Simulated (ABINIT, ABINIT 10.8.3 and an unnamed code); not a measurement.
## Do two plane-wave codes agree on CsCaBr3 (Pm-3m)?

At matched settings, how closely do two programs agree for CsCaBr3 (Pm-3m)?

Method: LDA and many-body steps on it, plane waves, in ABINIT 10.8.3 and the unnamed code.

### 1. The structure

The structure is cubic, space group Pm-3m (No. 221). Conventional cell: a = 5.709 Å, b = 5.709 Å, c = 5.709 Å, α = 90.00°, β = 90.00°, γ = 90.00°. Nearest to Cs lie 12 Br at 4.04 Å. Nearest to Ca lie 6 Br at 2.85 Å. Nearest to Br lie 2 Ca at 2.85 Å and 4 Cs at 4.04 Å. Farther neighbours and most contacts between anions are not listed.

The cell and positions are those that the Materials Project relaxed with its own functionals (PBE, PBE+U or r2SCAN), kept fixed. Spin-orbit coupling is left out unless a step names it.

### 2. Empty states on the mesh, 2×2×2 mesh, 631 bands

This step: ABINIT 10.8.3; DFT, LDA, plane waves, norm-conserving pseudopotentials.

The sums over transitions need many empty states on a uniform mesh; this step solves for them.

Input file run.abi:

```
acell 3*1.0 Angstrom
rprim 
  5.708665730000 0.000000000000 0.000000000000
  0.000000000000 5.708665730000 0.000000000000
  0.000000000000 0.000000000000 5.708665730000
ntypat 3
znucl 55 20 35
natom 5
typat 1 2 3 3 3
xred 
  0.000000000000 0.000000000000 0.000000000000
  0.500000000000 0.500000000000 0.500000000000
  0.500000000000 0.000000000000 0.500000000000
  0.000000000000 0.500000000000 0.500000000000
  0.500000000000 0.500000000000 0.000000000000
pp_dirpath "pseudos"
pseudos "Cs.upf, Ca.upf, Br.upf"
ecut 30
ngkpt 2 2 2
nshiftk 1
shiftk 0 0 0
kptopt 1
chksymbreak 0
iscf -2
irdden 1
istwfk *1
nband 631
nbdbuf 56
tolwfr 1e-09
nstep 60
prtvol 0
indata_prefix "in"
outdata_prefix "out"
tmpdata_prefix "tmp"
```

Launch:

```bash
$ OMP_NUM_THREADS=1 mpirun -n 4 abinit run.abi > log
```

Numbers of over 12 decimals in the logs are rounded to 6 here.

Output:

```text
.Version 10.8.3 of ABINIT. v10.8.2 released Aug 2026.

 Symmetries : space group Pm -3 m (#221); Bravais cP (primitive cubic)
[... echo of the input left out ...]
== DATASET  1 ==================================================================
-   mpi_nproc: 4, omp_nthreads: 1 (-1 if OMP is not activated)

--- !DatasetInfo
iteration_state: {dtset: 1, }
dimensions: {natom: 5, nkpt: 4, mband: 631, nsppol: 1, nspinor: 1, nspden: 1, mpw: 9952, }
cutoff_energies: {ecut:  30.0, pawecutdg:  -1.0, }
[...]
4.35160    4.35174    4.36227    4.36227    4.36227    4.37359    4.37359    4.37359
   4.39670    4.39670    4.39670    4.41007    4.42569    4.42570    4.47419    4.47424
   4.47482    4.51483    4.51538    4.51630    4.51759    4.52204    4.54366
 prteigrs : prtvol=0 or 1, do not print more k-points.

== END DATASET(S) ==============================================================
================================================================================

 -outvars: echo values of variables after computation  --------
            nband         631
             nkpt           4
          spgroup         221
 [... the other variables as echoed above ...]

 Calculation completed.
```

Elapsed: 12 min, on 4 MPI ranks of Arm Neoverse V1, shared host; peak memory 0.81 GiB.

Numbers from this step:

```
gap                                                           : 4.079 eV
k of the valence top                                          : 0.5, 0.5, 0.5
k of the conduction bottom                                    : 0, 0, 0
least direct gap                                              : 4.333 eV
k points computed                                             : 4
lowest point of the top converged band, above the valence top : 113.8924 eV
```

On this mesh the gap is 4.079 eV.

The density comes from a self-consistent run that is not shown.

### 3. Screening, 2×2×2 mesh, 246 bands, screening to 141.5 eV

The RPA dielectric matrix is built and inverted for each q.

This step: RPA screening on LDA, plane waves, norm-conserving pseudopotentials.

Changes to run.abi since step 2:

```diff
@@ -23,10 +23,11 @@
 chksymbreak 0
-iscf -2
-irdden 1
 istwfk *1
-nband 631
-nbdbuf 56
-tolwfr 1e-09
-nstep 60
-prtvol 0
+occopt 1
+irdwfk 1
+optdriver 3
+nband 246
+ecuteps 5.2
+inclvkb 2
+awtr 1
+symchi 1
 indata_prefix "in"
```

Output:

```text
.Version 10.8.3 of ABINIT. v10.8.2 released Aug 2026.

 Symmetries : space group Pm -3 m (#221); Bravais cP (primitive cubic)
[... echo of the input left out ...]
== DATASET  1 ==================================================================
-   mpi_nproc: 4, omp_nthreads: 1 (-1 if OMP is not activated)

--- !DatasetInfo
iteration_state: {dtset: 1, }
dimensions: {natom: 5, nkpt: 4, mband: 246, nsppol: 1, nspinor: 1, nspden: 1, mpw: 9952, }
cutoff_energies: {ecut:  30.0, pawecutdg:  -1.0, }
electrons: {nelect:   4.00000000E+01, charge:   0.00000000E+00, occopt:   1.00000000E+00, tsmear:   1.00000000E-02, }

 SCREENING: Calculation of the susceptibility and dielectric matrices

 Based on a program developped by R.W. Godby, V. Olevano, G. Onida, and L. Reining.
 Incorporated in ABINIT by V. Olevano, G.-M. Rignanese, and M. Torrent.
.Using double precision arithmetic ; gwpc =  8

[... cell and pseudopotentials left out ...]
--------------------------------------------------------------------------------

 ==== K-mesh for the wavefunctions ====
 Number of points in the irreducible wedge :     4
[... list of points left out ...]
 Together with 48 symmetry operations and time-reversal symmetry
 yields     8 points in the full Brillouin Zone.

 ==== Q-mesh for the screening function ====
 Number of points in the irreducible wedge :     4
[... list of points left out ...]
 Together with 48 symmetry operations and time-reversal symmetry
 yields     8 points in the full Brillouin Zone.

 setmesh: FFT mesh size selected  =    40x   40x   40
          total number of points  =        64000

 vcoul_init : cutoff-mode = AUXILIARY_FUNCTION
 q-points for optical limit:   1
     1)      0.000010    0.000020    0.000030

- screening: taking advantage of time-reversal symmetry
- Maximum band index for partially occupied states nbvw = 20
- Remaining bands to be divided among processors   nbcw = 226
- Number of bands treated by each node ~56

 Number of electrons calculated from density =   40.0000; Expected =   40.0000
 average of density, n =  0.031861
 r_s =    1.9568
 omega_plasma =   17.2181 [eV]

 calculating chi0 at frequencies [eV] :
  1    0.000000E+00    0.000000E+00
  2    0.000000E+00    1.721811E+01

--------------------------------------------------------------------------------
  q-point number  1        q = ( 0.000000, 0.000000, 0.000000) [r.l.u.]
--------------------------------------------------------------------------------
[... chi0 elements left out ...]
 For q-point:  0.000010 0.000020 0.000030
  dielectric constant =   3.2033
  dielectric constant without local fields =   3.7814

  Average fulfillment of the sum rule on Im[epsilon] for q-point    1 :     82.13  [%]
[... wings left out ...]
  q-point number  2        q = ( 0.500000, 0.000000, 0.000000) [r.l.u.]
--------------------------------------------------------------------------------
[... chi0 elements left out ...]
  Average fulfillment of the sum rule on Im[epsilon] for q-point    2 :     86.45  [%]

 [... 2 further q-points ...]
```

It took 93 s on 4 MPI ranks; peak memory 2.2 GiB; 6.2 min of CPU time.

Numbers from this step:

```
ε∞ with local fields, on this mesh, along the program's q direction : 3.203
the same without local fields                                       : 3.781
plasma frequency                                                    : 17.22 eV
plane waves in the screening matrix                                 : 739
```

Local fields lower ε∞ by 15 %. On a Γ-centred mesh this coarse the value itself is usually too large, while a short band sum pulls it down.

### 4. ABINIT, norm-conserving, Godby-Needs plasmon pole

The self-energy is evaluated for the states that the input lists, and the levels follow from it, in one-shot runs by the linearised quasiparticle equation.

This step: G0W0 on LDA, plane waves, norm-conserving pseudopotentials.

Changes to run.abi since step 3:

```diff
@@ -26,8 +26,17 @@
 irdwfk 1
-optdriver 3
+optdriver 4
 nband 246
+gwcalctyp 0
+ecutsigx 30
+symsigma 1
+nkptgw 2
+kptgw 
+  0.5000000000 0.5000000000 0.5000000000
+  0.0000000000 0.0000000000 0.0000000000
+bdgw 
+  18 23
+  18 24
 ecuteps 5.2
-inclvkb 2
-awtr 1
-symchi 1
+irdscr 1
+ppmodel 1
 indata_prefix "in"
```

Output:

```text
.Version 10.8.3 of ABINIT. v10.8.2 released Aug 2026.

 Symmetries : space group Pm -3 m (#221); Bravais cP (primitive cubic)
[... echo of the input left out ...]
== DATASET  1 ==================================================================
-   mpi_nproc: 4, omp_nthreads: 1 (-1 if OMP is not activated)

--- !DatasetInfo
iteration_state: {dtset: 1, }
dimensions: {natom: 5, nkpt: 4, mband: 246, nsppol: 1, nspinor: 1, nspden: 1, mpw: 9952, }
cutoff_energies: {ecut:  30.0, pawecutdg:  -1.0, }
electrons: {nelect:   4.00000000E+01, charge:   0.00000000E+00, occopt:   1.00000000E+00, tsmear:   1.00000000E-02, }

 SIGMA: Calculation of the GW corrections

 Based on a program developped by R.W. Godby, V. Olevano, G. Onida, and L. Reining.
 Incorporated in ABINIT by V. Olevano, G.-M. Rignanese, and M. Torrent.
.Using double precision arithmetic ; gwpc =  8

[... cell and pseudopotentials left out ...]
--------------------------------------------------------------------------------

 ==== K-mesh for the wavefunctions ====
 Number of points in the irreducible wedge :     4
[... list of points left out ...]
 Together with 48 symmetry operations and time-reversal symmetry
 yields     8 points in the full Brillouin Zone.

 ==== Q-mesh for screening function ====
 Number of points in the irreducible wedge :     4
[... list of points left out ...]
 Together with 48 symmetry operations and time-reversal symmetry
 yields     8 points in the full Brillouin Zone.

 vcoul_init : cutoff-mode = AUXILIARY_FUNCTION
 q-points for optical limit:   1
     1)      0.000010    0.000020    0.000030
 setmesh: FFT mesh size selected  =    54x   54x   54
          total number of points  =       157464

 Number of electrons calculated from density =   40.0000; Expected =   40.0000
 average of density, n =  0.031861
 r_s =    1.9568
 omega_plasma =   17.2181 [eV]

 === KS Band Gaps ===
  >>>> For spin  1
   Minimum direct gap =   4.3325 [eV], located at k-point      :   0.0000  0.0000  0.0000
   Fundamental gap    =   4.0789 [eV], Top of valence bands at :   0.5000  0.5000  0.5000
                                       Bottom of conduction at :   0.0000  0.0000  0.0000
 SIGMA fundamental parameters:
 PLASMON POLE MODEL  1
 number of plane-waves for SigmaX                 9795
 number of plane-waves for SigmaC and W            739
 number of plane-waves for wavefunctions          9795
 number of bands                                   246
 number of independent spin polarizations            1
 number of spinorial components                      1
 number of k-points in IBZ                           4
 number of q-points in IBZ                           4
 number of symmetry operations                      48
 number of k-points in BZ                            8
 number of q-points in BZ                            8
 number of frequencies for dSigma/dE                 9
 frequency step for dSigma/dE [eV]                0.25
 number of omega for Sigma on real axis              0
 max omega for Sigma on real axis  [eV]           0.00
 zcut for avoiding poles [eV]                     0.10

 EPSILON^-1 parameters (SCR file):
 dimension of the eps^-1 matrix on file            739
 dimension of the eps^-1 matrix used               739
 number of plane-waves for wavefunctions          9795
 number of bands                                   246
 number of q-points in IBZ                           4
 number of frequencies                               2
 number of real frequencies                          1
 number of imag frequencies                          1

 matrix elements of self-energy operator (all in [eV])

 Perturbative Calculation

--- !SelfEnergy_ee
iteration_state: {dtset: 1, }
kpoint     : [   0.500,    0.500,    0.500, ]
spin       : 1
KS_gap     :    5.719
QP_gap     :    8.059
Delta_QP_KS:    2.340
data: !SigmaeeData |
     Band     E0 <VxcDFT>   SigX SigC(E0)      Z dSigC/dE  Sig(E)    E-E0       E
       18   0.587 -12.794 -16.353   2.055   0.801  -0.248 -13.999  -1.205  -0.619
       19   0.587 -12.794 -16.353   2.055   0.801  -0.248 -13.999  -1.205  -0.619
       20   0.587 -12.794 -16.353   2.055   0.801  -0.248 -13.999  -1.205  -0.619
       21   6.306  -7.934  -3.495  -3.098   0.846  -0.183  -6.800   1.134   7.440
       22   6.306  -7.934  -3.495  -3.098   0.846  -0.183  -6.800   1.134   7.440
       23   6.306  -7.934  -3.495  -3.098   0.846  -0.183  -6.800   1.134   7.440

--- !SelfEnergy_ee
iteration_state: {dtset: 1, }
kpoint     : [   0.000,    0.000,    0.000, ]
spin       : 1
KS_gap     :    4.332
QP_gap     :    6.582
Delta_QP_KS:    2.249
data: !SigmaeeData |
     Band     E0 <VxcDFT>   SigX SigC(E0)      Z dSigC/dE  Sig(E)    E-E0       E
[...]
22   5.101 -11.208  -5.425  -3.508   0.827  -0.210  -9.328   1.880   6.981
       23   5.101 -11.208  -5.425  -3.508   0.827  -0.210  -9.328   1.880   6.981
       24   5.101 -11.208  -5.425  -3.508   0.827  -0.210  -9.328   1.880   6.981

== END DATASET(S) ==============================================================
================================================================================

 -outvars: echo values of variables after computation  --------
           etotal      0.0000000000E+00
            nband         246
             nkpt           4
          spgroup         221
 [... the other variables as echoed above ...]

 Calculation completed.
```

Elapsed: 87 s, on 4 MPI ranks; peak memory 2.3 GiB; 5.8 min of CPU time.

Numbers from this step:

| Property | Result |
| --- | --- |
| G0W0 gap on the points computed | 6.328 eV |
| starting gap on the mesh | 4.079 eV |
| k of the valence top | 0.5, 0.5, 0.5 |
| k of the conduction bottom | 0, 0, 0 |
| Z at the valence top | 0.801 |
| Z at the conduction bottom | 0.85 |
| least direct G0W0 gap on the computed points | 6.582 eV |

The gap on the mesh goes from 4.08 eV to 6.33 eV, a correction of +2.25 eV.

### 5. Screening, 2×2×2 mesh, 246 bands, screening to 141.5 eV

This step: RPA screening on LDA, plane waves, norm-conserving pseudopotentials.

Changes to run.abi since step 4:

```diff
@@ -26,17 +26,14 @@
 irdwfk 1
-optdriver 4
+optdriver 3
 nband 246
-gwcalctyp 0
-ecutsigx 30
-symsigma 1
-nkptgw 2
-kptgw 
-  0.5000000000 0.5000000000 0.5000000000
-  0.0000000000 0.0000000000 0.0000000000
-bdgw 
-  18 23
-  18 24
 ecuteps 5.2
-irdscr 1
-ppmodel 1
+inclvkb 2
+awtr 1
+symchi 1
+gwcalctyp 2
+nfreqre 16
+freqremax 40 eV
+nfreqim 8
+spmeth 1
+nomegasf 120
 indata_prefix "in"
```

Output:

```text
.Version 10.8.3 of ABINIT. v10.8.2 released Aug 2026.

 Symmetries : space group Pm -3 m (#221); Bravais cP (primitive cubic)
[... echo of the input left out ...]
== DATASET  1 ==================================================================
-   mpi_nproc: 4, omp_nthreads: 1 (-1 if OMP is not activated)

--- !DatasetInfo
iteration_state: {dtset: 1, }
dimensions: {natom: 5, nkpt: 4, mband: 246, nsppol: 1, nspinor: 1, nspden: 1, mpw: 9952, }
cutoff_energies: {ecut:  30.0, pawecutdg:  -1.0, }
electrons: {nelect:   4.00000000E+01, charge:   0.00000000E+00, occopt:   1.00000000E+00, tsmear:   1.00000000E-02, }

 SCREENING: Calculation of the susceptibility and dielectric matrices

 Based on a program developped by R.W. Godby, V. Olevano, G. Onida, and L. Reining.
 Incorporated in ABINIT by V. Olevano, G.-M. Rignanese, and M. Torrent.
.Using double precision arithmetic ; gwpc =  8

[... cell and pseudopotentials left out ...]
--------------------------------------------------------------------------------

 ==== K-mesh for the wavefunctions ====
 Number of points in the irreducible wedge :     4
[... list of points left out ...]
 Together with 48 symmetry operations and time-reversal symmetry
 yields     8 points in the full Brillouin Zone.

 ==== Q-mesh for the screening function ====
 Number of points in the irreducible wedge :     4
[... list of points left out ...]
 Together with 48 symmetry operations and time-reversal symmetry
 yields     8 points in the full Brillouin Zone.

 setmesh: FFT mesh size selected  =    40x   40x   40
          total number of points  =        64000

 vcoul_init : cutoff-mode = AUXILIARY_FUNCTION
 q-points for optical limit:   1
     1)      0.000010    0.000020    0.000030

- screening: taking advantage of time-reversal symmetry
- Maximum band index for partially occupied states nbvw = 20
- Remaining bands to be divided among processors   nbcw = 226
- Number of bands treated by each node ~56

 Number of electrons calculated from density =   40.0000; Expected =   40.0000
 average of density, n =  0.031861
 r_s =    1.9568
 omega_plasma =   17.2181 [eV]

 calculating chi0 at frequencies [eV] :
  1    0.000000E+00    0.000000E+00
  2    2.666667E+00    0.000000E+00
  3    5.333333E+00    0.000000E+00
[...]
23    0.000000E+00    4.385152E+01
 24    0.000000E+00    6.174342E+01

--------------------------------------------------------------------------------
  q-point number  1        q = ( 0.000000, 0.000000, 0.000000) [r.l.u.]
--------------------------------------------------------------------------------
[... chi0 elements left out ...]
  [... further frequencies ...]

 No. of calculated frequencies >  15, stop printing
 For q-point:  0.000010 0.000020 0.000030
  dielectric constant =   3.2289
  dielectric constant without local fields =   3.8103

  Average fulfillment of the sum rule on Im[epsilon] for q-point    1 :     82.14  [%]
[... wings left out ...]
  q-point number  2        q = ( 0.500000, 0.000000, 0.000000) [r.l.u.]
--------------------------------------------------------------------------------
[... chi0 elements left out ...]
  [... further frequencies ...]

 No. of calculated frequencies >  15, stop printing
  Average fulfillment of the sum rule on Im[epsilon] for q-point    2 :     86.46  [%]

 [... 2 further q-points ...]
```

Run time: 2.7 min. Hardware: 4 MPI ranks; peak memory 5.2 GiB.

Numbers from this step:

| Quantity | Value |
| --- | --- |
| ε∞ with local fields, on this mesh, along the program's q direction | 3.229 |
| the same without local fields | 3.810 |
| plasma frequency | 17.22 eV |
| plane waves in the screening matrix | 739 |

[end of part 1 of 2]

[Paths, hosts, dates, memory and timing lines, banners, echoed tables and standing remarks are left out of the program output.]

[Logs are printed without paths, hosts, clocks, repeated set-up lines and the standing remarks that a program may print on its own settings, such as how far it seeks lower states.]

[Runs of the session that timed out or met a known fault of the program may be left out.]

[Hosts, paths, dates, database ids (printed as entryN), source tags and the programs' standing remarks are cut or masked in the printed files.]

[G0W0 gaps are taken among the corrected bands and points alone; a level outside them can change the order at an edge.]

[Where the unnamed code stands beside ABINIT at settings called matched, ABINIT's density can come from a denser mesh and the files from another edition; pairs whose starting gaps differed by over 0.03 eV were left out, so agreement reads better than it is.]
